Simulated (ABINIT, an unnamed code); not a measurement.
## SnS2 (Berndtite-2T): one start, several treatments of the self-energy

How much does the gap of SnS2 (Berndtite-2T) depend on the approximation to the self-energy?

Program: ABINIT 10.8.3. Level of theory: PBE and many-body steps on it, plane waves. Results are calculated unless marked as measured.

Most raw output is cut from this account.

The database entry behind the starting cell differs from later determinations by our own check (c about 0.5 % short), so it need not match the best structure at ambient conditions.

**1. The starting structure**

The structure is trigonal, space group P-3m1 (No. 164). The conventional cell has a = 3.639 Å, b = 3.639 Å, c = 5.868 Å, α = 90.00°, β = 90.00°, γ = 120.00°. Nearest to Sn lie 6 S at 2.56 Å. Nearest to S lie 3 Sn at 2.56 Å. Farther neighbours and most contacts between anions are not listed.

The cell and positions come from the Crystallography Open Database and are kept as given unless a step says otherwise.

**2. Empty states on the mesh, 3×3×4 mesh, 457 bands**

This step: ABINIT 10.8.3; DFT, PBE, plane waves, norm-conserving pseudopotentials.

The sums over transitions need many empty states on a uniform mesh; this step solves for them.

run.abi

```
acell 3*1.0 Angstrom
rprim 
  3.639000000016 -0.000000000004 0.000000000000
  -1.819500000005 3.151466444388 0.000000000000
  0.000000000000 0.000000000000 5.868000000000
ntypat 2
znucl 50 16
natom 3
typat 1 2 2
xred 
  0.000000000000 0.000000000000 0.000000000000
  0.333333333333 0.666666666667 0.250000000000
  0.666666666667 0.333333333333 0.750000000000
pp_dirpath "pseudos"
pseudos "Sn.upf, S.upf"
ecut 38
ngkpt 3 3 4
nshiftk 1
shiftk 0 0 0
kptopt 1
chksymbreak 0
irdden 1
istwfk *1
nband 457
prtvol 0
optdriver 6
gwr_task "HDIAGO"
paral_kgb 0
occopt 1
indata_prefix "in"
outdata_prefix "out"
tmpdata_prefix "tmp"
```

Launch:

```
$ OMP_NUM_THREADS=1 mpirun -n 8 abinit run.abi > log
```

Elapsed: 6.8 min, on 8 MPI ranks of Arm Neoverse N1, shared host; peak memory 12 GiB; 54 min of CPU time.

This step gave:

- gap: 1.733 eV
- k of the valence top: 0, 0, 0
- k of the conduction bottom: -0.3333, 0, 0.25
- least direct gap: 1.967 eV
- k points computed: 10
- lowest point of the top converged band, above the valence top: 188.3102 eV

On this mesh the gap is 1.733 eV.

The density comes from a self-consistent run that is not shown.

**3. Screening, 3×3×4 mesh, 193 bands, screening to 176.9 eV**

The RPA dielectric matrix is built and inverted for each q.

This step: RPA screening on PBE, plane waves, norm-conserving pseudopotentials.

run.abi: that of step 2 with these lines changed.

```diff
@@ -21,10 +21,11 @@
 chksymbreak 0
-irdden 1
 istwfk *1
-nband 457
-prtvol 0
-optdriver 6
-gwr_task "HDIAGO"
-paral_kgb 0
 occopt 1
+irdwfk 1
+optdriver 3
+nband 193
+ecuteps 6.5
+inclvkb 2
+awtr 1
+symchi 1
 indata_prefix "in"
```

The job ended after 3 min (8 MPI ranks; peak memory 2.2 GiB).

Numbers from this step:

| Item | Value |
| --- | --- |
| ε∞ with local fields, on this mesh, along the program's q direction | 10.85 |
| the same without local fields | 12.63 |
| plasma frequency | 26.39 eV |
| plane waves in the screening matrix | 373 |

Local fields lower ε∞ by 14 %. On a Γ-centred mesh this coarse the value itself is usually too large, while a short band sum pulls it down.

**4. G0W0, Godby-Needs plasmon pole**

The self-energy is evaluated for the states that the input lists, and the levels follow from it, in one-shot runs by the linearised quasiparticle equation.

This step: G0W0 on PBE, plane waves, norm-conserving pseudopotentials.

run.abi: that of step 3 with these lines changed.

```diff
@@ -24,8 +24,17 @@
 irdwfk 1
-optdriver 3
+optdriver 4
 nband 193
+gwcalctyp 0
+ecutsigx 38
+symsigma 1
+nkptgw 2
+kptgw 
+  0.0000000000 0.0000000000 0.0000000000
+  -0.3333333333 0.0000000000 0.2500000000
+bdgw 
+  15 19
+  16 19
 ecuteps 6.5
-inclvkb 2
-awtr 1
-symchi 1
+irdscr 1
+ppmodel 1
 indata_prefix "in"
```

Wall time 48 s (8 MPI ranks); peak memory 2.2 GiB.

Numbers from this step:

| Property | Result |
| --- | --- |
| G0W0 gap on the points computed | 2.75 eV |
| starting gap on the mesh | 1.733 eV |
| k of the valence top | 0, 0, 0 |
| k of the conduction bottom | -0.3333, 0, 0.25 |
| Z at the valence top | 0.78 |
| Z at the conduction bottom | 0.803 |
| least direct G0W0 gap on the computed points | 2.989 eV |

The gap on the mesh goes from 1.73 eV to 2.75 eV, a correction of +1.02 eV.

**5. G0W0, Engel-Farid plasmon pole**

run.abi: that of step 4 with these lines changed.

```diff
@@ -38,3 +38,3 @@
 irdscr 1
-ppmodel 1
+ppmodel 4
 indata_prefix "in"
```

It took 49 s on 8 MPI ranks; peak memory 1.9 GiB.

Numbers from this step:

```
G0W0 gap on the points computed              : 2.758 eV
starting gap on the mesh                     : 1.733 eV
k of the valence top                         : 0, 0, 0
k of the conduction bottom                   : -0.3333, 0, 0.25
Z at the valence top                         : 0.784
Z at the conduction bottom                   : 0.809
least direct G0W0 gap on the computed points : 2.956 eV
```

Against G0W0 in ABINIT (3×3×4 mesh, 193 bands, screening to 176.9 eV, Godby-Needs plasmon pole), the gap moves by +0.008 eV.

**6. G0W0, von der Linden-Horsch plasmon pole**

run.abi: that of step 5 with these lines changed.

```diff
@@ -38,3 +38,3 @@
 irdscr 1
-ppmodel 4
+ppmodel 3
 indata_prefix "in"
```

Wall time 49 s (8 MPI ranks); peak memory 1.9 GiB; 6.2 min of CPU time.

Numbers from this step:

```yaml
g0w0_gap_on_the_points_computed: 2.845 eV
starting_gap_on_the_mesh: 1.733 eV
k_of_the_valence_top: 0, 0, 0
k_of_the_conduction_bottom: -0.3333, 0, 0.25
least_direct_g0w0_gap_on_the_computed_points: 3.078 eV
```

Against G0W0 in ABINIT (3×3×4 mesh, 193 bands, screening to 176.9 eV, Godby-Needs plasmon pole), the gap moves by +0.095 eV.

**7. One-shot Hartree-Fock**

This step: one-shot Hartree-Fock on PBE, plane waves, norm-conserving pseudopotentials.

run.abi: that of step 6 with these lines changed.

```diff
@@ -25,4 +25,4 @@
 optdriver 4
-nband 193
-gwcalctyp 0
+nband 21
+gwcalctyp 5
 ecutsigx 38
@@ -36,5 +36,4 @@
   16 19
-ecuteps 6.5
-irdscr 1
-ppmodel 3
+ixc_sigma 40
+fftgw 31
 indata_prefix "in"
```

Run time: 5.8 s. Hardware: 8 MPI ranks; peak memory 0.35 GiB; 42 s of CPU time.

Numbers from this step:

```
quasiparticle gap on the points computed              : 7.653 eV
starting gap on the mesh                              : 1.733 eV
k of the valence top                                  : 0, 0, 0
k of the conduction bottom                            : -0.3333, 0, 0.25
least direct quasiparticle gap on the computed points : 8.068 eV
```

Against G0W0 in ABINIT (3×3×4 mesh, 193 bands, screening to 176.9 eV, Godby-Needs plasmon pole), the gap moves by +4.903 eV.

**8. The runs together**

Times are wall times on 8 MPI ranks of Arm Neoverse N1, shared host. The host was busy with other work, so they are no guide to cost. A run's time includes the screening step that it read.

| run | mesh | bands | screening cutoff (eV) | DFT gap (eV) | gap on the mesh (eV) | direct (eV) | ε∞ used | time |
| --- | --- | --- | --- | --- | --- | --- | --- | --- |
| G0W0, Godby-Needs plasmon pole | 3×3×4 | 193 | 176.9 | 1.733 | 2.750 | 2.989 | 10.85 | 3.8 min |
| G0W0, Engel-Farid plasmon pole | 3×3×4 | 193 | 176.9 | 1.733 | 2.758 | 2.956 | 10.85 | 3.8 min |
| G0W0, von der Linden-Horsch plasmon pole | 3×3×4 | 193 | 176.9 | 1.733 | 2.845 | 3.078 | 10.85 | 3.8 min |
| one-shot Hartree-Fock | 3×3×4 | - | - | 1.733 | 7.653 | 8.068 | - | 5.8 s |

**9. Results**

- G0W0, Godby-Needs plasmon pole: 2.750 eV
- G0W0, Engel-Farid plasmon pole: 2.758 eV
- G0W0, von der Linden-Horsch plasmon pole: 2.845 eV
- one-shot Hartree-Fock: 7.653 eV
- known limits: not at the basis limit; no spin-orbit coupling; coarse k mesh

G0W0, Engel-Farid plasmon pole: +0.008 eV against G0W0, Godby-Needs plasmon pole. G0W0, von der Linden-Horsch plasmon pole: +0.095 eV against G0W0, Godby-Needs plasmon pole. One-shot Hartree-Fock: +4.903 eV against G0W0, Godby-Needs plasmon pole. Bare exchange alone opens the gap to 7.65 eV; against G0W0, correlation takes back 4.90 eV. Bands and cutoff are finite, so the gap is not at the basis limit. The miss can reach some tenths of an eV and take either sign; the mesh is an error of its own. In the G0W0 runs levels were corrected at 2 k points alone, so a gap called «on the mesh» is the least over those, and an edge elsewhere would be missed. A denser mesh or path gives a starting gap of 1.42 eV: the GW mesh misses a band edge, so its gaps are not the fundamental one. The 3×3×4 mesh is coarse for this cell, which bears on the long-range parts of exchange and screening. The many-body steps are scalar-relativistic: spin-orbit coupling is not in them.

[Paths, hosts, dates, memory and timing lines, banners, echoed tables and standing remarks are left out of the program output.]

[Logs are printed without paths, hosts, clocks, repeated set-up lines and the standing remarks that a program may print on its own settings, such as how far it seeks lower states.]

[Runs of the session that timed out or met a known fault of the program may be left out.]

[Hosts, paths, dates, database ids (printed as entryN), source tags and the programs' standing remarks are cut or masked in the printed files.]

[G0W0 gaps are taken among the corrected bands and points alone; a level outside them can change the order at an edge.]

[Where the unnamed code stands beside ABINIT at settings called matched, ABINIT's density can come from a denser mesh and the files from another edition; pairs whose starting gaps differed by over 0.03 eV were left out, so agreement reads better than it is.]
